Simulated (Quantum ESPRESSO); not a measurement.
# SiC (Moissanite 3C) under uniaxial strain along [110]

How do the gap, the valleys and the masses of SiC (Moissanite 3C) change under stress along [110]? The cell was relaxed beforehand at this level; its volume lies 1.5 % over that of the starting entry.

Program: Quantum ESPRESSO 7.5. Level of theory: DFT PBE, scalar-relativistic, plane waves, PseudoDojo norm-conserving pseudopotentials, table sr-pbe-0.4.1-standard. Results are calculated unless marked as measured.

## Step 1: Starting point

Symmetry: F-43m, No. 216, cubic system. Conventional cell: a = 4.379 Å, b = 4.379 Å, c = 4.379 Å, α = 90.00°, β = 90.00°, γ = 90.00°. Nearest to Si lie 4 C at 1.90 Å. C has 4 Si at 1.90 Å nearest. Farther neighbours are not listed.

Coordinates:

```cif
data_structure
_symmetry_space_group_name_H-M 'P 1'
_symmetry_Int_Tables_number 1
_cell_length_a 3.0967
_cell_length_b 3.0967
_cell_length_c 3.0967
_cell_angle_alpha 60.000
_cell_angle_beta 60.000
_cell_angle_gamma 60.000
_cell_volume 21.00
loop_
_atom_site_label
_atom_site_type_symbol
_atom_site_fract_x
_atom_site_fract_y
_atom_site_fract_z
_atom_site_occupancy
Si1 Si 0.00000 0.00000 0.00000 1
C2 C 0.75000 0.75000 0.75000 1
```

## Step 2: Ground state

The ground state of the cell from which the strained cells are made.

scf.in

```
&CONTROL
  calculation = 'scf'
  prefix      = 'x'
  outdir      = './tmp'
  pseudo_dir  = './pseudo'
  tprnfor     = .true.
  tstress     = .true.
/
&SYSTEM
  ibrav       = 0
  nat         = 2
  ntyp        = 2
  ecutwfc     = 82.0
  occupations = 'fixed'
  nbnd        = 6
/
&ELECTRONS
  conv_thr         = 1.0d-12
  mixing_beta      = 0.7
  electron_maxstep = 100
/
ATOMIC_SPECIES
 Si     28.0850  Si.upf
 C      12.0110  C.upf
CELL_PARAMETERS angstrom
     0.000000000    2.189705844    2.189705844
     2.189705844    0.000000000    2.189705844
     2.189705844    2.189705844    0.000000000
ATOMIC_POSITIONS crystal
 Si     0.000000000   0.000000000   0.000000000
 C      0.750000000   0.750000000   0.750000000
K_POINTS automatic
 8 8 8 0 0 0
```

Command:

```
> OMP_NUM_THREADS=1 mpirun -n 4 pw.x -nk 4 -in scf.in > scf.out
```

Log:

```text
Program PWSCF v.7.5

     This program is part of the open-source Quantum ESPRESSO suite
     for quantum simulation of materials; please cite
         "P. Giannozzi et al., J. Phys.:Condens. Matter 21 395502 (2009);
         "P. Giannozzi et al., J. Phys.:Condens. Matter 29 465901 (2017);
         "P. Giannozzi et al., J. Chem. Phys. 152 154105 (2020);
     in publications or presentations arising from this work. More details at

     Message from routine setup:
[...]
Total force =     0.000000     Total SCF correction =     0.000000

     Computing stress (Cartesian axis) and pressure

          total   stress  (Ry/bohr**3)                   (kbar)     P=        0.14
[...]
0.00000000   0.00000098   0.00000000            0.00        0.14        0.00
   0.00000000   0.00000000   0.00000098            0.00        0.00        0.14

     Writing all to output data dir ./tmp/x.save/ :
     XML data file, charge density, pseudopotentials, collected wavefunctions

   JOB DONE.
[key lines of the parts left out:]
!    total energy              =     -20.54023728 Ry
convergence has been achieved in  17 iterations
```

It took 3.2 s on 4 MPI ranks of Arm Neoverse V2, shared host; peak memory 0.08 GiB.

This step gave:

* free energy: -279.4642 eV
* energy per atom: -139.7321 eV
* volume per atom: 10.50 Å³
* pressure: 0.01400 GPa
* gap on the ground-state mesh: 1.375 eV

At this level the gap is 1.37 eV on the k-mesh of the self-consistent run, which can miss the band edges.

## Step 3: Cell, strain +0 %

The unstrained member of the series.

Edit scf.in of step 2 so:

```diff
@@ -13,7 +13,8 @@
   ecutwfc     = 82.0
-  occupations = 'fixed'
-  nbnd        = 6
+  occupations = 'smearing'
+  smearing    = 'gaussian'
+  degauss     = 0.001
 /
 &ELECTRONS
-  conv_thr         = 1.0d-12
+  conv_thr         = 1.0d-10
   mixing_beta      = 0.7
```

Log:

```text
[banner, memory and clock lines left out]
Program PWSCF v.7.5

     Message from routine setup:
     using ibrav=0 with symmetry is DISCOURAGED, use correct ibrav instead

     G-vector sticks info

     bravais-lattice index     =            0
     lattice parameter (alat)  =       5.8519  a.u.
     unit-cell volume          =     141.7046 (a.u.)^3
     number of atoms/cell      =            2
     number of atomic types    =            2
[...]
Total force =     0.000000     Total SCF correction =     0.000000

     Computing stress (Cartesian axis) and pressure

          total   stress  (Ry/bohr**3)                   (kbar)     P=        0.14
   0.00000096   0.00000000  -0.00000000            0.14        0.00       -0.00
   0.00000000   0.00000096  -0.00000000            0.00        0.14       -0.00
  -0.00000000  -0.00000000   0.00000096           -0.00       -0.00        0.14

     XML data file, charge density, pseudopotentials, collected wavefunctions
[key lines of the parts left out:]
!    total energy              =     -20.54023728 Ry
the Fermi energy is    10.4172 ev
convergence has been achieved in  11 iterations
```

Elapsed: 2.8 s, on 4 MPI ranks; peak memory 0.08 GiB.

The pressure is 0.01 GPa.

The run ends at a pressure of 0.01 GPa.

## Step 4: Band edges, strain +0 %

Central differences along 13 directions give the curvature at each extremum. Two step lengths are used, which the caption names.

bands.in

```
&CONTROL
  verbosity = 'high'
  calculation = 'bands'
  prefix      = 'x'
  outdir      = './tmp'
  pseudo_dir  = './pseudo'
/
&SYSTEM
  nbnd = 12
  ibrav       = 0
  nat         = 2
  ntyp        = 2
  ecutwfc     = 82.0
  occupations = 'smearing'
  smearing    = 'gaussian'
  degauss     = 0.001
/
&ELECTRONS
  diago_full_acc = .true.
  diago_thr_init = 1.0d-9
  conv_thr         = 1.0d-10
  mixing_beta      = 0.7
  electron_maxstep = 100
/
ATOMIC_SPECIES
 Si     28.0850  Si.upf
 C      12.0110  C.upf
CELL_PARAMETERS angstrom
     0.000000000    2.189705844    2.189705844
     2.189705844    0.000000000    2.189705844
     2.189705844    2.189705844    0.000000000
ATOMIC_POSITIONS crystal
 Si     0.000000000   0.000000000   0.000000000
 C      0.750000000   0.750000000   0.750000000
K_POINTS crystal
 106
   0.000000000 -0.500000000 -0.500000000 1
   0.000000000 -0.486059900 -0.486059900 1
   0.013940100 -0.500000000 -0.486059900 1
   0.013940100 -0.486059900 -0.500000000 1
   0.009857139 -0.490142861 -0.480285721 1
  -0.009857139 -0.490142861 -0.500000000 1
   0.009857139 -0.480285721 -0.490142861 1
  -0.009857139 -0.500000000 -0.490142861 1
      [... 98 more points cut here ...]
```

Command:

```
> OMP_NUM_THREADS=1 mpirun -n 4 pw.x -nk 4 -in bands.in > bands.out
```

Log:

```text
[banner, memory and clock lines left out]
Program PWSCF v.7.5

     Atomic positions and unit cell read from directory:
     ./tmp/x.save/

     Message from routine setup:
     using ibrav=0 with symmetry is DISCOURAGED, use correct ibrav instead

     G-vector sticks info

     bravais-lattice index     =            0
     lattice parameter (alat)  =       5.8519  a.u.
     unit-cell volume          =     141.7046 (a.u.)^3
     number of atoms/cell      =            2
     number of atomic types    =            2
     number of electrons       =         8.00
[...]
23.8722  29.1678  31.3365  31.3365

          k =-0.7071 0.0197-0.0000 (  1764 PWs)   bands (ev):

    -1.0326   1.5603   6.1335   6.1355  10.7132  13.6179  23.1102  23.1430
    23.8704  29.1278  31.2269  31.3978

          k =-0.7071 0.0000 0.0197 (  1764 PWs)   bands (ev):

    -1.0326   1.5603   6.1335   6.1355  10.7132  13.6179  23.1102  23.1430
    23.8704  29.1278  31.2269  31.3978

     [... levels at further points cut ...]
          k = 0.0085-0.0085-0.0085 (  1807 PWs)   bands (ev):

    -5.9792   9.2947   9.3095   9.3095  15.3727  16.5231  16.5263  16.5263
    23.7306  23.7306  25.5521  26.4730

     XML data file, pseudopotentials, collected wavefunctions
```

Wall time 7.9 s (4 MPI ranks); peak memory 0.08 GiB; 31 s of CPU time.

Principal masses from central differences at 0.008 and 0.03 1/Å; none where several bands meet, where no mass tensor could be fitted or where the gap at the point is too small for a parabola; 0.04 and 0.08 1/Å away from Γ, extrapolated to zero step, since the plane-wave count jumps with k. Band extrema:

```csv
band,point,k1,k2,k3,valleys in the zone,degeneracy,E - E_VBM (eV),direct gap there (eV),m1 (m_e),m2 (m_e),m3 (m_e),DOS mass of one valley (m_e),conductivity mass (m_e),non-parabolicity (1/eV)
conduction,X,0,0.5,0.5,3,1,1.375,4.537,0.228,0.228,0.677,0.328,0.293,-
valence,Γ,0,0,0,1,3,0,6.052,-,-,-,-,-,-
```

The gap is 1.375 eV. Spin–orbit coupling, left out, would remix the top valence bands.

## Step 5: Cell, strain -0.5 %

The strain along the axis is imposed. The two axes across it are adjusted in a few runs until their stresses vanish, with the ions relaxed where symmetry leaves them free; the last run is shown.

The cell differs from the one that the last finished run ended in (c 3.097 → 3.081 Å; other edges change by under 0.2 %).

relax.in

```
&CONTROL
  calculation   = 'relax'
  prefix        = 'x'
  outdir        = './tmp'
  pseudo_dir    = './pseudo'
  tprnfor       = .true.
  tstress       = .true.
  forc_conv_thr = 1.5d-04
  etot_conv_thr = 1.0d-06
  nstep         = 40
/
&SYSTEM
  ibrav       = 0
  nat         = 2
  ntyp        = 2
  ecutwfc     = 82.0
  occupations = 'smearing'
  smearing    = 'gaussian'
  degauss     = 0.001
/
&ELECTRONS
  conv_thr         = 1.0d-10
  mixing_beta      = 0.7
  electron_maxstep = 100
/
&IONS
/
ATOMIC_SPECIES
 Si     28.0850  Si.upf
 C      12.0110  C.upf
CELL_PARAMETERS angstrom
    -0.005154809    2.183912124    2.193595845
     2.183912124   -0.005154809    2.193595845
     2.178757315    2.178757315    0.000000000
ATOMIC_POSITIONS crystal
 Si     0.000000000   0.000000000   0.000000000
 C      0.750000000   0.750000000   0.750000000
K_POINTS automatic
 8 8 8 0 0 0
```

Command:

```
> OMP_NUM_THREADS=1 mpirun -n 4 pw.x -nk 4 -in relax.in > relax.out
```

Log:

```text
[banner, memory and clock lines left out]
Program PWSCF v.7.5

     Message from routine setup:
     using ibrav=0 with symmetry is DISCOURAGED, use correct ibrav instead

     G-vector sticks info

     bravais-lattice index     =            0
     lattice parameter (alat)  =       5.8494  a.u.
     unit-cell volume          =     141.2053 (a.u.)^3
     number of atoms/cell      =            2
     number of atomic types    =            2
[...]
bfgs converged in   3 scf cycles and   2 bfgs steps
     (criteria: energy <  1.0E-06 Ry, force <  1.5E-04 Ry/Bohr)

     End of BFGS Geometry Optimization

     Final energy             =     -20.5401790317 Ry

     File ./tmp/x.bfgs deleted, as requested
Begin final coordinates

ATOMIC_POSITIONS (crystal)
Si               0.0002246118        0.0002246118       -0.0002246118
C                0.7497753882        0.7497753882        0.7502246118
End final coordinates

     XML data file, charge density, pseudopotentials, collected wavefunctions
[key lines of the parts left out:]
!    total energy              =     -20.54017903 Ry
the Fermi energy is    10.5037 ev
convergence has been achieved in   4 iterations
```

Elapsed: 11 s, on 4 MPI ranks; peak memory 0.17 GiB.

Hardly anything moved in the relaxation; the energy changed by under 0.2 meV an atom.

With a free strain of -0.03 % and +0.18 %, built into this cell, the stress on the free axes is gone.

## Step 6: Band edges, strain -0.5 %

bands.in

```
&CONTROL
  verbosity = 'high'
  calculation   = 'bands'
  prefix        = 'x'
  outdir        = './tmp'
  pseudo_dir    = './pseudo'
/
&SYSTEM
  nbnd = 12
  ibrav       = 0
  nat         = 2
  ntyp        = 2
  ecutwfc     = 82.0
  occupations = 'smearing'
  smearing    = 'gaussian'
  degauss     = 0.001
/
&ELECTRONS
  diago_full_acc = .true.
  diago_thr_init = 1.0d-9
  conv_thr         = 1.0d-10
  mixing_beta      = 0.7
  electron_maxstep = 100
/
ATOMIC_SPECIES
 Si     28.0850  Si.upf
 C      12.0110  C.upf
CELL_PARAMETERS angstrom
    -0.005154809    2.183912124    2.193595845
     2.183912124   -0.005154809    2.193595845
     2.178757315    2.178757315    0.000000000
ATOMIC_POSITIONS crystal
 Si     0.000224612   0.000224612  -0.000224612
 C      0.749775388   0.749775388   0.750224612
K_POINTS crystal
 212
   0.000000000  0.500000000  0.500000000 1
  -0.000032817  0.513903216  0.513870400 1
   0.013903216  0.499967183  0.513870400 1
   0.013964865  0.513964865  0.500000000 1
   0.009807854  0.509807854  0.519615708 1
  -0.009854263  0.509854263  0.500000000 1
   0.009851446  0.519705709  0.509807854 1
  -0.009897855  0.499956408  0.509807854 1
      [... 204 more points cut here ...]
```

Command:

```
> OMP_NUM_THREADS=1 mpirun -n 4 pw.x -nk 4 -in bands.in > bands.out
```

Log:

```text
[banner, memory and clock lines left out]
Program PWSCF v.7.5

     Atomic positions and unit cell read from directory:
     ./tmp/x.save/

     Message from routine setup:
     using ibrav=0 with symmetry is DISCOURAGED, use correct ibrav instead

     G-vector sticks info

     bravais-lattice index     =            0
     lattice parameter (alat)  =       5.8494  a.u.
     unit-cell volume          =     141.2053 (a.u.)^3
     number of atoms/cell      =            2
     number of atomic types    =            2
     number of electrons       =         8.00
[...]
23.9890  29.2412  31.3750  31.4765

          k = 0.7087 0.0214-0.0000 (  1760 PWs)   bands (ev):

    -0.9884   1.6116   6.1533   6.1588  10.7409  13.6487  23.1534  23.2517
    23.9876  29.2031  31.2757  31.5466

          k = 0.7087 0.0017 0.0197 (  1762 PWs)   bands (ev):

    -0.9883   1.6116   6.1516   6.1608  10.7407  13.6487  23.1201  23.2840
    23.9864  29.2006  31.3665  31.4383

     [... levels at further points cut ...]
          k = 0.1015 0.0559-0.0228 (  1791 PWs)   bands (ev):

    -5.7858   8.5754   9.0356   9.2546  15.7794  16.3960  16.8733  17.1311
    22.3670  23.4988  25.9501  26.8248

     XML data file, pseudopotentials, collected wavefunctions
```

Wall time 14 s (4 MPI ranks); peak memory 0.17 GiB; 55 s of CPU time.

Principal masses from central differences at 0.008 and 0.03 1/Å; none where several bands meet, where no mass tensor could be fitted or where the gap at the point is too small for a parabola; 0.04 and 0.08 1/Å away from Γ, extrapolated to zero step, since the plane-wave count jumps with k; further search points (duplicates, points on the flank of a listed extremum, points without a mass tensor) are left out. Band extrema:

```csv
band,point,k1,k2,k3,valleys in the zone,degeneracy,E - E_VBM (eV),direct gap there (eV),m1 (m_e),m2 (m_e),m3 (m_e),DOS mass of one valley (m_e),conductivity mass (m_e),non-parabolicity (1/eV)
conduction,X,0,0.5,0.5,2,1,1.325,4.54,0.228,0.229,0.673,0.327,0.293,-
conduction,X,0.5,0.5,0,1,1,1.364,4.494,0.221,0.233,0.681,0.327,0.292,-
valence,Γ,0,0,0,1,1,0,6.056,0.229,0.603,14.2,1.25,0.492,-
```

The gap is 1.325 eV, -50 meV against the first member of the series.

## Step 7: Cell, strain +0.5 %

The cell differs from the one that the last finished run ended in (c 3.081 → 3.112 Å, α 60.2 → 59.9°, β 60.2 → 59.9°; other edges change by under 0.2 %).

Edit relax.in of step 5 so:

```diff
@@ -31,5 +31,5 @@
 CELL_PARAMETERS angstrom
-    -0.005154809    2.183912124    2.193595845
-     2.183912124   -0.005154809    2.193595845
-     2.178757315    2.178757315    0.000000000
+     0.005112430    2.195541943    2.185925299
+     2.195541943    0.005112430    2.185925299
+     2.200654373    2.200654373    0.000000000
 ATOMIC_POSITIONS crystal
```

Command:

```
> OMP_NUM_THREADS=1 mpirun -n 4 pw.x -nk 4 -in relax.in > relax.out
```

Log:

```text
[banner, memory and clock lines left out]
Program PWSCF v.7.5

     Message from routine setup:
     using ibrav=0 with symmetry is DISCOURAGED, use correct ibrav instead

     G-vector sticks info

     bravais-lattice index     =            0
     lattice parameter (alat)  =       5.8547  a.u.
     unit-cell volume          =     142.2142 (a.u.)^3
     number of atoms/cell      =            2
     number of atomic types    =            2
[...]
bfgs converged in   3 scf cycles and   2 bfgs steps
     (criteria: energy <  1.0E-06 Ry, force <  1.5E-04 Ry/Bohr)

     End of BFGS Geometry Optimization

     Final energy             =     -20.5401857049 Ry

     File ./tmp/x.bfgs deleted, as requested
Begin final coordinates

ATOMIC_POSITIONS (crystal)
Si              -0.0002161119       -0.0002161119        0.0002161119
C                0.7502161119        0.7502161119        0.7497838881
End final coordinates

     XML data file, charge density, pseudopotentials, collected wavefunctions
[key lines of the parts left out:]
!    total energy              =     -20.54018570 Ry
the Fermi energy is    10.4018 ev
convergence has been achieved in   4 iterations
```

The job ended after 11 s (4 MPI ranks; peak memory 0.17 GiB).

No atom moved by 0.005 Å in the relaxation.

With a free strain of +0.03 % and -0.17 %, built into this cell, the stress on the free axes is gone.

## Step 8: Band edges, strain +0.5 %

bands.in

```
&CONTROL
  verbosity = 'high'
  calculation   = 'bands'
  prefix        = 'x'
  outdir        = './tmp'
  pseudo_dir    = './pseudo'
/
&SYSTEM
  nbnd = 12
  ibrav       = 0
  nat         = 2
  ntyp        = 2
  ecutwfc     = 82.0
  occupations = 'smearing'
  smearing    = 'gaussian'
  degauss     = 0.001
/
&ELECTRONS
  diago_full_acc = .true.
  diago_thr_init = 1.0d-9
  conv_thr         = 1.0d-10
  mixing_beta      = 0.7
  electron_maxstep = 100
/
ATOMIC_SPECIES
 Si     28.0850  Si.upf
 C      12.0110  C.upf
CELL_PARAMETERS angstrom
     0.005112430    2.195541943    2.185925299
     2.195541943    0.005112430    2.185925299
     2.200654373    2.200654373    0.000000000
ATOMIC_POSITIONS crystal
 Si    -0.000216112  -0.000216112   0.000216112
 C      0.750216112   0.750216112   0.749783888
K_POINTS crystal
 159
   0.000000000  0.500000000  0.500000000 1
   0.000032547  0.513977254  0.514009801 1
   0.013977254  0.500032547  0.514009801 1
   0.013916033  0.513916033  0.500000000 1
   0.009906425  0.509906425  0.519812850 1
  -0.009860397  0.509860397  0.500000000 1
   0.009863135  0.519723532  0.509906425 1
  -0.009817107  0.500043290  0.509906425 1
      [... 151 more points cut here ...]
```

Command:

```
> OMP_NUM_THREADS=1 mpirun -n 4 pw.x -nk 4 -in bands.in > bands.out
```

Log:

```text
[banner, memory and clock lines left out]
Program PWSCF v.7.5

     Atomic positions and unit cell read from directory:
     ./tmp/x.save/

     Message from routine setup:
     using ibrav=0 with symmetry is DISCOURAGED, use correct ibrav instead

     G-vector sticks info

     bravais-lattice index     =            0
     lattice parameter (alat)  =       5.8547  a.u.
     unit-cell volume          =     142.2142 (a.u.)^3
     number of atoms/cell      =            2
     number of atomic types    =            2
     number of electrons       =         8.00
[...]
23.7618  29.0951  31.1387  31.2940

          k = 0.7056 0.0181-0.0000 (  1768 PWs)   bands (ev):

    -1.0768   1.5091   6.1081   6.1173  10.6849  13.5862  22.9586  23.1286
    23.7594  29.0531  31.1366  31.2392

          k = 0.7056-0.0016 0.0197 (  1770 PWs)   bands (ev):

    -1.0768   1.5091   6.1100   6.1151  10.6850  13.5862  22.9915  23.0963
    23.7608  29.0559  31.0472  31.3535

     [... levels at further points cut ...]
          k = 0.0085-0.0085-0.0085 (  1807 PWs)   bands (ev):

    -5.9957   9.2337   9.2639   9.2826  15.2810  16.4132  16.4532  16.5076
    23.5998  23.7290  25.4530  26.3668

     XML data file, pseudopotentials, collected wavefunctions
```

Elapsed: 11 s, on 4 MPI ranks; peak memory 0.17 GiB; 43 s of CPU time.

Principal masses from central differences at 0.008 and 0.03 1/Å; none where several bands meet, where no mass tensor could be fitted or where the gap at the point is too small for a parabola; 0.04 and 0.08 1/Å away from Γ, extrapolated to zero step, since the plane-wave count jumps with k; none for the valence maximum, since another band lies close below it and the curvature changes within a few kT or between the two step lengths. Band extrema:

```csv
band,point,k1,k2,k3,valleys in the zone,degeneracy,E - E_VBM (eV),direct gap there (eV),m1 (m_e),m2 (m_e),m3 (m_e),DOS mass of one valley (m_e),conductivity mass (m_e),non-parabolicity (1/eV)
conduction,X,0,0.5,0.5,2,1,1.372,4.527,0.227,0.229,0.68,0.328,0.293,-
conduction,X,0.5,0.5,0,1,1,1.331,4.497,0.223,0.236,0.673,0.328,0.294,-
valence,Γ,0,0,0,1,1,0,5.986,-,-,-,-,-,-
```

The gap is 1.331 eV, -44 meV against the first member of the series.

(Continued in part 2 of 3.)

[Launcher and loader lines and one remark on files are left out of these logs.]

[Logs are printed without paths, hosts, clocks, repeated set-up lines and the standing remarks that a program may print on its own settings, such as how far it seeks lower states.]

[Hosts, paths, dates, database ids (printed as entryN), source tags and the programs' standing remarks are cut or masked in the printed files.]
